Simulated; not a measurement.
## Bands by layer and vacuum level of the (110) face of bcc Mo (6-atom slab)

Wanted: the bands by layer, the work function or ionisation potential, and valence spectra of the (110) face of bcc Mo (6-atom slab).

Program: an electronic-structure code. Level of theory: DFT, PBEsol, plane-wave PAW, scalar-relativistic; PAW set soft_1. Results are calculated unless marked as measured.

### Step 1. Starting point

The cell holds 6 atoms: 6 Mo. Its edges and angles: a = 2.725 Å, b = 4.450 Å, c = 24.126 Å, α = 90.0°, β = 90.0°, γ = 144.7°. It derives from Mo. How the cell was made: stoichiometric; both faces alike. Regions: L1, 1 atom (1 Mo); L2, 1 atom (1 Mo); L3, 1 atom (1 Mo); mid, 1 atom (1 Mo); rest, 2 atoms (2 Mo). Vacuum lies along c.

### Step 2. Relaxation

The cut or typed positions aren't at rest, and spectra shift with geometry, so the relaxation comes first. 2 atoms are held to stand for the bulk.

Input file input.yaml:

```yaml
crystal:
  lattice:
    - [2.7252347214, 0.0, 0.0]
    - [-3.6336462952, 2.5693759358, 0.0]
    - [0.0, 0.0, 24.1257241612]
  atoms:
    - { symbol: Mo, position: [1.0, 1.0, 0.730578035] }
    - { symbol: Mo, position: [1.0, 0.5, 0.638346821] }
    - { symbol: Mo, position: [1.0, 1.0, 0.546115607] }
    - { symbol: Mo, position: [1.0, 0.5, 0.453884393] }
    - { symbol: Mo, position: [1.0, 1.0, 0.361653179] }
    - { symbol: Mo, position: [1.0, 0.5, 0.269421965] }
kpoints:
  mp_grid: { grid: [18, 18, 1] }
scf:
  occupations: { method: fermi_dirac, width: 0.05 }
  n_extra_bands: 8
hamiltonian:
  xc: pbesol
  pseudopotentials: { kind: paw, paw: { folder: soft_1 }, xc_functional: pbe }
output:
  forces: true
  write_potential: true
  volumetric_format: []
relax:
  f_tol: 0.03
  max_steps: 45
  constraints: [{ sites: [2, 3] }]
```

The run is started by

```sh
> dft run input.yaml --threads 4 --pin off --max-ram 22528MiB --backend cpu --events-out ev --progress --plain --runs-dir out
```

Numbers of over 12 decimals in the logs are rounded to 6 here.

Log:

```text
scf.n_extra_bands = 8 over 42 filled bands (N_el = 84.0): the run solves 50 bands
Engine: dft, aarch64-unknown-linux-gnu
Pseudopotentials: kind: paw
Pseudopotential: Mo, paw, valence charge 14, recommended cutoff 420 eV (normal), soft_1/Mo.paw
Functional definition: PBEsol
  exchange = pbesol_x
  correlation = pbesol_c
Crystal: 6 atoms, lattice volume = 168.932 Å³
Basis set: ecut = 420 eV, 3363 PW (Γ), exchange–correlation on 40×60×324 points (8 copies of the dense FFT grid, shifted against one another)
Bands: 50, of which v1, the nominal top of the filled ones, is band 42 counted from 1 (41 counted from 0)
Symmetry: 8 space group operations
Space group: Cmme (ITA 67), of the structure as read, at distance tolerance 5.5e-5 Å
k-points: 91 of 324
Non-local potential: Mo, projectors of the file, l = 0: 3, l = 1: 2, l = 2: 2, l = 3: 1
PAW form: soft (Blöchl's): semilocal exchange-correlation on the pseudo side does not see the compensation charge
PAW frozen core: Mo, regenerated for the run's functional, and the local potential with it (the file was generated under x = pbe(κ = 0.804, μ = 0.219515), c = pbe(β = 0.066725))
PAW one-centre angular grid: Mo, 590 points (default); XC on 64 Gauss nodes
Initial density: superposition of atomic densities (neutral atoms: chi_scale 0, normalization atom)
Initial wavefunctions: pseudopotential atomic-orbital guess
Functional: x = pbesol(κ = 0.804, μ = 0.123457), c = pbesol(β = 0.046)
SCF iter   1: F=—  HF=-29387.269023 eV  |F-HF|=—  |Δ(HF+E_count)|=         —  Δρ=8.22e-2  dr2=3.57e1  ethr=3.10e-3  ⟨swp⟩=9.1  Hψ=21628  notcnv=0
preconditioner: auto → LDOS  [metal: Δε(μ)=0.023 eV  Ē_g=4.504 eV  σ=0.050 eV  W_gap=0.11  n_scr=18 (ndim 8)  ℏωp=17.1 eV  f_vac=0.383  D(μ)=3.96/eV (n_scr^D=14)  β→1.0]
SCF iter   2: F=—  HF=-29384.727669 eV  |F-HF|=—  |Δ(HF+E_count)|=    2.54e0  Δρ=5.84e-2  dr2=1.97e1  ethr=3.10e-3  ⟨swp⟩=4.2  Hψ=12566  notcnv=0  defer=36
SCF iter   3: F=—  HF=-29382.229572 eV  |F-HF|=—  |Δ(HF+E_count)|=    2.50e0  Δρ=8.72e-3  dr2=3.46e-1  ethr=3.10e-3  ⟨swp⟩=3.4  Hψ=10596  notcnv=0  defer=29
SCF iter   4: F=—  HF=-29382.168899 eV  |F-HF|=—  |Δ(HF+E_count)|=   6.07e-2  Δρ=2.67e-3  dr2=2.45e-2  ethr=4.12e-4  ⟨swp⟩=3.4  Hψ=9673  notcnv=0  defer=30
SCF iter   5: F=—  HF=-29382.163870 eV  |F-HF|=—  |Δ(HF+E_count)|=   5.03e-3  Δρ=8.67e-4  dr2=3.06e-3  ethr=2.92e-5  ⟨swp⟩=2.7  Hψ=8450  notcnv=0  defer=30
SCF iter   6: F=—  HF=-29382.164055 eV  |F-HF|=—  |Δ(HF+E_count)|=   1.84e-4  Δρ=3.09e-4  dr2=3.46e-4  ethr=3.64e-6  ⟨swp⟩=2.8  Hψ=7791  notcnv=0  defer=30
SCF iter   7: F=—  HF=-29382.164075 eV  |F-HF|=—  |Δ(HF+E_count)|=   2.05e-5  Δρ=1.06e-4  dr2=1.08e-4  ethr=4.12e-7  ⟨swp⟩=2.5  Hψ=6923  notcnv=0  defer=30
SCF iter   8: F=-29382.164065 eV  HF=-29382.164076 eV  |F-HF|=1.12e-5  |Δ(HF+E_count)|=   1.17e-6  Δρ=5.00e-5  dr2=1.75e-5  ethr=2.68e-8  ⟨swp⟩=12.2  Hψ=43886  notcnv=0
SCF 1 converged in 8 iterations: F = -29382.164065 eV  dr2 = 1.75e-5
  greatest PAW one-centre occupation: 0.999 electrons in one spin orbital (limit 2), on the Mo atom at site 3 (counted from 0), in its partial waves of l = 0
relax step   1: F+E_penalty+E_count = -29382.16406515 eV  Δ(F+E_penalty+E_count) = +0.000e0 eV  max|allowed force component| = 8.810e-1 eV/Å  Δτ_max = 0.0000 Å  (8 SCF iters, dr2 threshold 2.25e-5 eV, accepted)
Initial density: handed on by an earlier stage of this run
Initial wavefunctions: those handed on with the density
iter 1 solved again at ethr=1.94e-3 eV; its pass at ethr=3.10e-3 eV (dr2=1.63e0 eV) is discarded
SCF iter   1: F=—  HF=-29382.355566 eV  |F-HF|=—  |Δ(HF+E_count)|=         —  Δρ=1.77e-2  dr2=1.61e0  ethr=1.94e-3  ⟨swp⟩=1.2  Hψ=17094  notcnv=0  defer=5
preconditioner: auto → LDOS  [metal: Δε(μ)=0.017 eV  Ē_g=4.143 eV  σ=0.050 eV  W_gap=0.09  n_scr=18 (ndim 8)  ℏωp=17.1 eV  f_vac=0.404  D(μ)=4.67/eV (n_scr^D=16)  β→1.0]
SCF iter   2: F=—  HF=-29382.283664 eV  |F-HF|=—  |Δ(HF+E_count)|=   7.19e-2  Δρ=8.27e-3  dr2=3.95e-1  ethr=1.92e-3  ⟨swp⟩=2.9  Hψ=7996  notcnv=0  defer=6
SCF iter   3: F=—  HF=-29382.239029 eV  |F-HF|=—  |Δ(HF+E_count)|=   4.46e-2  Δρ=3.07e-3  dr2=4.97e-2  ethr=4.70e-4  ⟨swp⟩=3.5  Hψ=10190  notcnv=0  defer=41
SCF iter   4: F=—  HF=-29382.228245 eV  |F-HF|=—  |Δ(HF+E_count)|=   1.08e-2  Δρ=7.48e-4  dr2=2.45e-3  ethr=5.92e-5  ⟨swp⟩=2.7  Hψ=7933  notcnv=0  defer=49
SCF iter   5: F=—  HF=-29382.228448 eV  |F-HF|=—  |Δ(HF+E_count)|=   2.03e-4  Δρ=2.40e-4  dr2=1.57e-4  ethr=2.91e-6  ⟨swp⟩=2.9  Hψ=7809  notcnv=0  defer=49
SCF iter   6: F=-29382.228482 eV  HF=-29382.228495 eV  |F-HF|=1.30e-5  |Δ(HF+E_count)|=   4.67e-5  Δρ=8.49e-5  dr2=2.58e-5  ethr=5.77e-8  ⟨swp⟩=12.7  Hψ=47751  notcnv=0
SCF 2 converged in 6 iterations: F = -29382.228482 eV  dr2 = 2.58e-5
  greatest PAW one-centre occupation: 0.999 electrons in one spin orbital (limit 2), on the Mo atom at site 4 (counted from 0), in its partial waves of l = 0
relax step   2: F+E_penalty+E_count = -29382.22848206 eV  Δ(F+E_penalty+E_count) = -6.442e-2 eV  max|allowed force component| = 8.564e-1 eV/Å  Δτ_max = 0.1949 Å  (6 SCF iters, dr2 threshold 4.85e-5 eV, accepted)
SCF iter   1: F=—  HF=-29382.301405 eV  |F-HF|=—  |Δ(HF+E_count)|=         —  Δρ=5.45e-3  dr2=1.85e-1  ethr=1.37e-3  ⟨swp⟩=3.5  Hψ=8620  notcnv=0  defer=47
preconditioner: auto → LDOS  [metal: Δε(μ)=0.013 eV  Ē_g=4.092 eV  σ=0.050 eV  W_gap=0.07  n_scr=18 (ndim 8)  ℏωp=17.1 eV  f_vac=0.401  D(μ)=4.11/eV (n_scr^D=16)  β→1.0]
SCF iter   2: F=—  HF=-29382.295255 eV  |F-HF|=—  |Δ(HF+E_count)|=   6.15e-3  Δρ=2.67e-3  dr2=4.15e-2  ethr=2.21e-4  ⟨swp⟩=3.0  Hψ=7925  notcnv=0  defer=46
SCF iter   3: F=—  HF=-29382.290491 eV  |F-HF|=—  |Δ(HF+E_count)|=   4.76e-3  Δρ=1.22e-3  dr2=8.34e-3  ethr=4.94e-5  ⟨swp⟩=3.3  Hψ=9124  notcnv=0  defer=46
SCF iter   4: F=—  HF=-29382.288564 eV  |F-HF|=—  |Δ(HF+E_count)|=   1.93e-3  Δρ=2.47e-4  dr2=2.69e-4  ethr=9.93e-6  ⟨swp⟩=2.9  Hψ=7702  notcnv=0  defer=46
SCF iter   5: F=-29382.288551 eV  HF=-29382.288557 eV  |F-HF|=5.36e-6  |Δ(HF+E_count)|=   6.81e-6  Δρ=6.88e-5  dr2=1.46e-5  ethr=5.46e-8  ⟨swp⟩=13.0  Hψ=47230  notcnv=0
SCF 3 converged in 5 iterations: F = -29382.288551 eV  dr2 = 1.46e-5
relax step   3: F+E_penalty+E_count = -29382.28855138 eV  Δ(F+E_penalty+E_count) = -6.007e-2 eV  max|allowed force component| = 9.880e-2 eV/Å  Δτ_max = 0.0439 Å  (5 SCF iters, dr2 threshold 4.58e-5 eV, accepted)
SCF iter   1: F=—  HF=-29382.298197 eV  |F-HF|=—  |Δ(HF+E_count)|=         —  Δρ=5.43e-3  dr2=2.69e-1  ethr=2.06e-3  ⟨swp⟩=3.2  Hψ=7728  notcnv=0  defer=43
preconditioner: auto → LDOS  [metal: Δε(μ)=0.013 eV  Ē_g=4.058 eV  σ=0.050 eV  W_gap=0.07  n_scr=18 (ndim 8)  ℏωp=17.1 eV  f_vac=0.401  D(μ)=4.38/eV (n_scr^D=16)  β→1.0]
SCF iter   2: F=—  HF=-29382.291021 eV  |F-HF|=—  |Δ(HF+E_count)|=   7.18e-3  Δρ=2.26e-3  dr2=2.69e-2  ethr=3.20e-4  ⟨swp⟩=2.3  Hψ=5917  notcnv=0  defer=46
SCF iter   3: F=—  HF=-29382.288329 eV  |F-HF|=—  |Δ(HF+E_count)|=   2.69e-3  Δρ=8.67e-4  dr2=3.90e-3  ethr=3.20e-5  ⟨swp⟩=2.6  Hψ=7048  notcnv=0  defer=46
SCF iter   4: F=—  HF=-29382.287932 eV  |F-HF|=—  |Δ(HF+E_count)|=   3.97e-4  Δρ=1.00e-4  dr2=3.80e-5  ethr=4.64e-6  ⟨swp⟩=2.4  Hψ=6368  notcnv=0  defer=46
SCF iter   5: F=—  HF=-29382.288131 eV  |F-HF|=—  |Δ(HF+E_count)|=   1.98e-4  Δρ=5.27e-5  dr2=1.71e-5  ethr=4.52e-8  ⟨swp⟩=3.0  Hψ=9348  notcnv=0  defer=46
SCF iter   6: F=—  HF=-29382.288130 eV  |F-HF|=—  |Δ(HF+E_count)|=   5.84e-7  Δρ=3.90e-5  dr2=8.44e-6  ethr=2.04e-8  ⟨swp⟩=1.9  Hψ=5027  notcnv=0  defer=46
SCF iter   7: F=—  HF=-29382.288130 eV  |F-HF|=—  |Δ(HF+E_count)|=   4.11e-7  Δρ=2.04e-5  dr2=2.28e-6  ethr=1.01e-8  ⟨swp⟩=1.6  Hψ=4995  notcnv=0  defer=46
SCF iter   8: F=-29382.288129 eV  HF=-29382.288129 eV  |F-HF|=2.18e-10  |Δ(HF+E_count)|=   1.46e-7  Δρ=2.03e-6  dr2=1.05e-8  ethr=1.19e-10  ⟨swp⟩=10.6  Hψ=39552  notcnv=0
SCF 4 converged in 8 iterations: F = -29382.288129 eV  dr2 = 1.05e-8
relax step   4: F+E_penalty+E_count = -29382.28812939 eV  Δ(F+E_penalty+E_count) = +4.220e-4 eV  max|allowed force component| = 1.299e-1 eV/Å  Δτ_max = 0.0401 Å  (8 SCF iters, rejected (line search))
SCF iter   1: F=—  HF=-29382.293805 eV  |F-HF|=—  |Δ(HF+E_count)|=         —  Δρ=3.14e-3  dr2=9.67e-2  ethr=1.03e-3  ⟨swp⟩=2.1  Hψ=6820  notcnv=0  defer=46
preconditioner: auto → LDOS  [metal: Δε(μ)=0.003 eV  Ē_g=4.076 eV  σ=0.050 eV  W_gap=0.01  n_scr=18 (ndim 8)  ℏωp=17.1 eV  f_vac=0.401  D(μ)=4.29/eV (n_scr^D=16)  β→1.0]
SCF iter   2: F=—  HF=-29382.291408 eV  |F-HF|=—  |Δ(HF+E_count)|=   2.40e-3  Δρ=1.23e-3  dr2=7.79e-3  ethr=1.15e-4  ⟨swp⟩=2.0  Hψ=5675  notcnv=0  defer=44
SCF iter   3: F=—  HF=-29382.290638 eV  |F-HF|=—  |Δ(HF+E_count)|=   7.70e-4  Δρ=4.98e-4  dr2=1.33e-3  ethr=9.28e-6  ⟨swp⟩=2.9  Hψ=7917  notcnv=0  defer=44
SCF iter   4: F=—  HF=-29382.290483 eV  |F-HF|=—  |Δ(HF+E_count)|=   1.55e-4  Δρ=6.19e-5  dr2=1.09e-5  ethr=1.58e-6  ⟨swp⟩=2.4  Hψ=7000  notcnv=0  defer=44
SCF iter   5: F=—  HF=-29382.290718 eV  |F-HF|=—  |Δ(HF+E_count)|=   2.35e-4  Δρ=2.54e-5  dr2=1.97e-6  ethr=1.30e-8  ⟨swp⟩=2.8  Hψ=9305  notcnv=0  defer=44
SCF iter   6: F=—  HF=-29382.290718 eV  |F-HF|=—  |Δ(HF+E_count)|=   3.33e-7  Δρ=1.06e-5  dr2=4.78e-7  ethr=2.34e-9  ⟨swp⟩=2.2  Hψ=6582  notcnv=0  defer=44
SCF iter   7: F=-29382.290718 eV  HF=-29382.290718 eV  |F-HF|=5.03e-8  |Δ(HF+E_count)|=   1.03e-7  Δρ=3.55e-6  dr2=7.85e-8  ethr=1.19e-10  ⟨swp⟩=10.1  Hψ=37955  notcnv=0
SCF 5 converged in 7 iterations: F = -29382.290718 eV  dr2 = 7.85e-8
relax step   5: F+E_penalty+E_count = -29382.29071843 eV  Δ(F+E_penalty+E_count) = -2.167e-3 eV  max|allowed force component| = 9.218e-3 eV/Å  Δτ_max = 0.0200 Å  (7 SCF iters, accepted)
NSCF: frozen V_eff on 91 k-points
the band table was solved once a step of the walk had ended and its energy, with any forces and stress, was formed, with the checks that follow a solve (21058 applications of the Hamiltonian). They found nothing against the state; the energy, forces and stress were not computed again (output.eigenvalues in the input reference)
WARN: The output density's exchange-correlation potential varies sharply where the density is thin. Do not read a vacuum level from v_tot or v_xc, or from such a field of the output density. On a cell that repeats whose density bears no net charge and no dipole along the vacuum's axis use v_es (v_loc + v_h of the components); under efield.dipole_correction with no amplitude use v_es + v_field, which holds any externa [...]
SCF converged after 7 iterations
Free energy (F): -29382.290718 eV
Harris-Foulkes:  -29382.290718 eV  (|F-HF|=5.03e-8)
Internal energy: -29382.254738 eV  (E = F + TS)
E sigma→0 (E₀):  -29382.272728 eV
Entropy (-TS):   -0.035980 eV (-5.997 meV/atom)
Fermi energy:    9.645283 eV
--- Per-component energies (eV) ---
  E_band       = -1284.186827
  E_kinetic    = 2532.913157
  E_local      = -82855.078964  (includes V_loc(G=0)·N_el)
  E_nonlocal   = 902.585796
  E_hartree    = 40207.315245
  E_xc         = -1049.329897
  E_vxc        = -1312.700836  (∫ρ·V_xc dr)
  E_paw        = -18926.461326  (= ΣΔE_a)
  E_vpaw       = -966.602488  (= ΣTr[D̂ρ^β])
  E_aug_tail   = 0.000273  (compensation charges beyond the density's cutoff)
  E_ewald      = 29804.545177
  E_core_change = 1.255800  (= ΣΔE_core)
  E_smearing   = -0.035980  (= −TS)
  E_closure    = -0.000000  (closes the sum)
  Σ components = -29382.290718   (vs F -29382.290718, Δ=0.00e0)
--- Forces (eV/Å), atoms counted from 1 ---
  atom   1  Mo     0.00000000     0.00000000     0.00921798
  atom   2  Mo     0.00000000     0.00000000     0.00165256
  atom   3  Mo     0.00000000     0.00000000    -0.13708191
  atom   4  Mo     0.00000000     0.00000000     0.13708191
  atom   5  Mo     0.00000000     0.00000000    -0.00165256
  atom   6  Mo     0.00000000     0.00000000    -0.00921798
  max |Σ_I F_I| component: 1.73e-18 eV/Å
--- Band table (eV; the first three rows and the last of 91) ---
  k-point 0: bands = [... 38 lower, 8.3051, 8.3755, 8.4028, 8.8392, 9.1827, 10.0820, 10.4083, 10.7436, ... 4 higher]
  k-point 1: bands = [... 38 lower, 8.2384, 8.4133, 8.5770, 8.9110, 9.1038, 10.0956, 10.2858, 10.6288, ... 4 higher]
  k-point 2: bands = [... 38 lower, 8.1176, 8.5106, 8.6925, 8.8305, 9.4096, 9.6167, 10.0270, 10.4977, ... 4 higher]
  k-point 90: bands = [... 38 lower, 9.9768, 10.0503, 10.3717, 10.7139, 10.8708, 11.2540, 11.8924, 11.8990, ... 4 higher]
--- Relaxed structure (5 steps of the walk, 4 accepted, 0 SCFs on fresh bases) ---
  F+E_penalty+E_count = -29382.29071843 eV   max|allowed force component| = 9.218e-3 eV/Å
  atoms:
    - { symbol: Mo, position: [1.000000, 1.000000, 0.724518] }
    - { symbol: Mo, position: [1.0, 0.500000, 0.637778] }
    - { symbol: Mo, position: [1.000000, 1.000000, 0.546115607] }
    - { symbol: Mo, position: [1.0, 0.500000, 0.453884393] }
    - { symbol: Mo, position: [1.000000, 1.000000, 0.362222] }
    - { symbol: Mo, position: [1.0, 0.500000, 0.275482] }
```

Wall time 59 s (4 threads of Arm Neoverse V1, shared host); peak memory 0.87 GiB.

The steps of the relaxation:

| step | energy less that of the first step (eV) | largest force component (eV/Å) |
| --- | --- | --- |
| 1 | 0.0000 | 0.8810 |
| 2 | -0.0644 | 0.8564 |
| 3 | -0.1245 | 0.0988 |
| 4 | -0.1241 | 0.1299 |
| 5 | -0.1267 | 0.0092 |

Relaxation step 4 was tried and not accepted.

The run keeps the 8 symmetry operations that it works with, so distortions that break them were not tested.

The atoms that moved most (Å):

| atom | dx | dy | dz | length |
| --- | --- | --- | --- | --- |
| Mo1 | 0.000 | 0.000 | -0.146 | 0.146 |
| Mo6 | 0.000 | 0.000 | 0.146 | 0.146 |
| Mo2 | 0.000 | 0.000 | -0.014 | 0.014 |
| Mo5 | 0.000 | 0.000 | 0.014 | 0.014 |

The relaxed structure:

```cif
data_structure
_symmetry_space_group_name_H-M 'P 1'
_symmetry_Int_Tables_number 1
_cell_length_a 2.7252
_cell_length_b 4.4503
_cell_length_c 24.1257
_cell_angle_alpha 90.000
_cell_angle_beta 90.000
_cell_angle_gamma 144.736
_cell_volume 168.93
loop_
_atom_site_label
_atom_site_type_symbol
_atom_site_fract_x
_atom_site_fract_y
_atom_site_fract_z
_atom_site_occupancy
Mo1 Mo 0.00000 0.00000 0.72452 1
Mo2 Mo 0.00000 0.50000 0.63778 1
Mo3 Mo 0.00000 0.00000 0.54612 1
Mo4 Mo 0.00000 0.50000 0.45388 1
Mo5 Mo 0.00000 0.00000 0.36222 1
Mo6 Mo 0.00000 0.50000 0.27548 1
```

Numbers from this step:

```
free energy               : -29382.2907 eV
energy at zero smearing   : -29382.2727 eV
smearing term TS          : 0.03598 eV
Fermi energy              : 9.645 eV
symmetry operations       : 8
work function, upper face : 4.636 eV
work function, lower face : 4.636 eV
```

The relaxation ends 21 meV an atom lower, with a largest force component of 0.0092 eV/Å on the free atoms.

### Step 3. Layer-resolved bands, DOS and potential

The main run: bands along the zone's path, each state's share in the top and middle regions, the DOS and the planar potential.

Input file input.yaml:

```yaml
crystal:
  lattice:
    - [2.7252347214, 0.0, 0.0]
    - [-3.6336462952, 2.5693759358, 0.0]
    - [0.0, 0.0, 24.1257241612]
  atoms:
    - { symbol: Mo, position: [1.0, 1.0, 0.724518008] }
    - { symbol: Mo, position: [1.0, 0.5, 0.6377779929] }
    - { symbol: Mo, position: [1.0, 1.0, 0.546115607] }
    - { symbol: Mo, position: [1.0, 0.5, 0.453884393] }
    - { symbol: Mo, position: [1.0, 1.0, 0.3622220071] }
    - { symbol: Mo, position: [1.0, 0.5, 0.275481992] }
kpoints:
  mp_grid: { grid: [24, 24, 1] }
scf:
  occupations: { method: fermi_dirac, width: 0.05 }
  n_extra_bands: 8
hamiltonian:
  xc: pbesol
  pseudopotentials: { kind: paw, paw: { folder: soft_1 }, xc_functional: pbe }
output:
  forces: true
  write_potential: true
  volumetric_format: []
  dos:
    projected: true
    de: 0.05
    e_range: [-30, 12]
    method: { smearing: { sigma: 0.15, scheme: gaussian } }
  eigenstates:
    kpoints:
      - [0.5, 0.0, 0.0]
      - [0.45833333, 0.0, 0.0]
      - [0.41666667, 0.0, 0.0]
      - [0.375, 0.0, 0.0]
      - [0.33333333, 0.0, 0.0]
      - [0.29166667, 0.0, 0.0]
      # [... 32 more points ...]
      - [0.05, 0.05, 0.0]
      - [0.025, 0.025, 0.0]
    e_range: [-8.0, 4.0]
    unfold:
      supercell_matrix: [[1, 0, 0], [0, 1, 0], [0, 0, 1]]
      layers:
        axis: 3
        edges: [0.109684, 0.408053, 0.408153, 0.591846, 0.591946, 0.890316]
```

Log:

```text
[...]
Crystal: 6 atoms, lattice volume = 168.932 Å³
Basis set: ecut = 420 eV, 3363 PW (Γ), exchange–correlation on 40×60×324 points (8 copies of the dense FFT grid, shifted against one another)
Bands: 50, of which v1, the nominal top of the filled ones, is band 42 counted from 1 (41 counted from 0)
Symmetry: 8 space group operations
[...]
k-points: 157 of 576
[...]
SCF iter   1: F=—  HF=-29387.306023 eV  |F-HF|=—  |Δ(HF+E_count)|=         —  Δρ=8.10e-2  dr2=3.16e1  ethr=3.10e-3  ⟨swp⟩=9.4  Hψ=38221  notcnv=0
[...]
SCF iter  10: F=-29382.289967 eV  HF=-29382.289967 eV  |F-HF|=1.63e-8  |Δ(HF+E_count)|=   1.69e-7  Δρ=3.57e-6  dr2=4.00e-8  ethr=1.19e-10  ⟨swp⟩=17.3  Hψ=70464  notcnv=0
SCF 1 converged in 10 iterations: F = -29382.289967 eV  dr2 = 4.00e-8
[...]
NSCF: frozen V_eff on 40 k-points
[...]
SCF converged after 10 iterations
Free energy (F): -29382.289967 eV
[...]
Internal energy: -29382.252598 eV  (E = F + TS)
E sigma→0 (E₀):  -29382.271283 eV
Entropy (-TS):   -0.037369 eV (-6.228 meV/atom)
Fermi energy:    9.646777 eV
[...]
--- Forces (eV/Å), atoms counted from 1 ---
  atom   1  Mo     0.00000000     0.00000000     0.01212925
  atom   2  Mo    -0.00000000     0.00000000     0.01346226
  atom   3  Mo     0.00000000     0.00000000    -0.13101095
  atom   4  Mo     0.00000000    -0.00000000     0.13101095
  atom   5  Mo     0.00000000     0.00000000    -0.01346226
  atom   6  Mo     0.00000000     0.00000000    -0.01212925
  max |Σ_I F_I| component: 1.73e-18 eV/Å
--- Band table (eV; the first three rows and the last of 157) ---
  k-point 0: bands = [... 38 lower, 8.2957, 8.3760, 8.4062, 8.8358, 9.1781, 10.0745, 10.4056, 10.7329, ... 4 higher]
  k-point 1: bands = [... 38 lower, 8.2420, 8.3852, 8.5210, 8.9132, 9.1000, 10.1249, 10.2919, 10.6671, ... 4 higher]
  k-point 2: bands = [... 38 lower, 8.1866, 8.5048, 8.6963, 8.7484, 9.2329, 9.8745, 10.3560, 10.3913, ... 4 higher]
  k-point 156: bands = [... 38 lower, 9.9701, 10.0414, 10.3624, 10.7115, 10.8720, 11.2472, 11.8898, 11.8976, ... 4 higher]
```

Run time: 35 s. Hardware: 4 threads; peak memory 1.1 GiB; 2.3 min of CPU time.

Reading the cycles: dr2 is the Hartree energy of the density residual (eV), the measure of convergence; HF is the Harris–Foulkes estimate of the energy, which meets the free energy F at convergence.

This step gave:

```
free energy                                    : -29382.2900 eV
energy at zero smearing                        : -29382.2713 eV
smearing term TS                               : 0.03737 eV
Fermi energy                                   : 9.647 eV
zero of energy                                 : Fermi level
share of occupied states in no projected shell : 0.0128 of the occupied states in the window
DOS at the Fermi level                         : 4.618 states/eV/cell
work function, upper face                      : 4.642 eV
work function, lower face                      : 4.642 eV
```

[end of part 1 of 2]

[Logs are printed without paths, hosts, clocks, repeated set-up lines and the standing remarks that a program may print on its own settings, such as how far it seeks lower states.]

[Hosts, paths, dates, database ids (printed as entryN), source tags and the programs' standing remarks are cut or masked in the printed files.]

[Maps of the electrostatic potential energy from the program leave out the sawtooth potential of an applied field or a dipole correction, so their vacuum need not be flat; work functions include it.]
